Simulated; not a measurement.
## BaAs2Pd2 (P4/mmm): vibrational entropy S against temperature, fitted and tested on a withheld row

System: BaAs2Pd2 (P4/mmm), 1 Ba, 2 As and 2 Pd in the cell. Cell as run: a = 4.332, b = 4.332, c = 5.593 Å, angles 90.0, 90.0, 90.0°, 5 atoms. From the study “Lattice dynamics of BaAs2Pd2 (P4/mmm)”.

Method: DFT PBEsol, scalar-relativistic, plane waves, PAW. Settings shared by all rows: cutoff 420 eV, 8×8×6 k-mesh, 2×2×2 q-mesh, Methfessel-Paxton occupations, smearing width 0.15 eV. The program's warnings: phonon interpolation lacks quadrupole term. The q mesh stands for a supercell only 8.7 Å across, so branches between the solved wavevectors are rough. Spin-orbit coupling is left out, which can matter for the heavy elements here. These are harmonic frequencies at zero temperature: anharmonic shifts, linewidths and thermal expansion are left out.

Harmonic thermodynamic functions per atom, from the density of states. Interpolated from a 2×2×2 q mesh, rough between the solved points.

The table, with one value held back:

```csv
temperature (K),vibrational entropy S (J/mol-atom/K)
0,0.00
50,6.49
100,17.24
200,32.16
300,41.78
400,?
500,54.26
600,58.76
700,62.58
800,65.89
900,68.82
1000,71.44
```

**Question.** What vibrational entropy S should the row at temperature = 400 K hold? Fit a suitable law to the other rows.

**Law.** At high temperature the harmonic entropy is S = 3R [ln(T/θ₀) + 1] + b/T², with kθ₀ the geometric mean of ħω, so S − 3R ln T is a straight line in 1/T² (3R = 24.943 J/(mol K), T in K). Only rows from 300 K up are used. In symbols, S − 3R ln T = c0 + c1 (10⁴/T²), with vibrational entropy S in J/mol-atom/K.

**Fit.** Least squares on 7 rows: the means are 0.0338953 for 10⁴/T² and -100.777 for S − 3R ln T; the sums about the means are Sxx = 0.00758787 and Sxy = 0.0279928. So c1 = Sxy/Sxx = 3.6892 and c0 = -100.777 − c1 × 0.0338953 = -100.902.

| temperature (K) | 10⁴/T² | S − 3R ln T | computed | fit | computed − fit |
| --- | --- | --- | --- | --- | --- |
| 300 | 0.11111 | -100.4917 | 41.78 | 41.780 | 0.000 |
| 500 | 0.04 | -100.7535 | 54.26 | 54.259 | 0.001 |
| 600 | 0.027778 | -100.8012 | 58.76 | 58.762 | -0.002 |
| 700 | 0.020408 | -100.8262 | 62.58 | 62.580 | 0.000 |
| 800 | 0.015625 | -100.8469 | 65.89 | 65.893 | -0.003 |
| 900 | 0.012346 | -100.8549 | 68.82 | 68.818 | 0.002 |
| 1000 | 0.01 | -100.8629 | 71.44 | 71.438 | 0.002 |

The intercept is 3R (1 − ln θ₀), so θ₀ = exp(1 − c0/3R) = 155 K, or 108 cm⁻¹.

**Prediction.** At temperature = 400 K, 10⁴/T² = 0.0625, the fit gives S − 3R ln T = -100.6714, so the law predicts 48.776 J/mol-atom/K. The computed value is 48.78 J/mol-atom/K, within one unit of its last digit of the prediction. The row lies between fitted rows, so this is an interpolation.

Cost of the run (DFPT phonons, PBEsol, BaAs2Pd2, 5 atoms, k-mesh 8×8×6, cutoff 420 eV, q-mesh 2×2×2): 6.9 s of wall time on 1 × NVIDIA GB200 with 16 threads of Arm Neoverse V2, shared host.

[Logs are printed without paths, hosts, clocks, repeated set-up lines and the standing remarks that a program may print on its own settings, such as how far it seeks lower states.]

[Hosts, paths, dates, database ids (printed as entryN), source tags and the programs' standing remarks are cut or masked in the printed files.]
